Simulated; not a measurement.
Entries from a set of simulations; values are calculated unless marked as measured.

```
Phonon-limited resistivity of ThPb3 (Pm-3m)
1.0
     4.85500    0.00000    0.00000
     0.00000    4.85500    0.00000
     0.00000    0.00000    4.85500
Th Pb
1 3
Direct
  0.00000 0.00000 0.00000
  0.00000 0.50000 0.50000
  0.50000 0.00000 0.50000
  0.50000 0.50000 0.00000
# method: DFT PBEsol, scalar-relativistic, plane waves, PAW
# program: unnamed code
# settings of one run: cutoff 420 eV, 6×6×6 k-mesh, Methfessel-Paxton occupations, smearing width 0.2 eV, 8×8×8 scattering mesh, 2×2×2 q-mesh, PAW set soft 2
# cost: 6 runs, 11 min in all on 4 threads of Arm Neoverse V1, shared host (the runs of this entry)
# notes: No spin–orbit coupling, which matters for Pb and Th. The cell is held at the measured volume. The imaginary mode of the coarsest meshes is gone at the same wavevector on the finer ones. By the run’s own test, which takes the component that moves most, the resistivity at 300 K moves by 10 % between its two finest scattering meshes, so it is not converged. In the run quoted no mode is imaginary at the wavevectors of the 2×2×2 mesh; another run of the session found or stopped at an imaginary mode. Only scattering by harmonic phonons counts; impurities, grain boundaries and thermal expansion are left out. [rest of the remark cut]
# run: PBEsol, q 2×2×2, k 6×6×6, scattering 8×8×8
# coupling constant λ: 0.664
# log mean phonon energy ħω_log: 6.85 meV
# states at the Fermi level: 1.49 states/eV/spin/cell
# resistivity at 300 K: 22.6 μΩ cm
# Drude plasma energy: 6.18 eV
# resistivity times mean free path: 10.6 × 10⁻¹⁶ Ω m²
# change between its two finest scattering meshes: λ 35 %, resistivity at 300 K 10 %
# time of that run: 8.7 min
```

[Logs are printed without paths, hosts, clocks, repeated set-up lines and the standing remarks that a program may print on its own settings, such as how far it seeks lower states.]

[Hosts, paths, dates, database ids (printed as entryN), source tags and the programs' standing remarks are cut or masked in the printed files.]
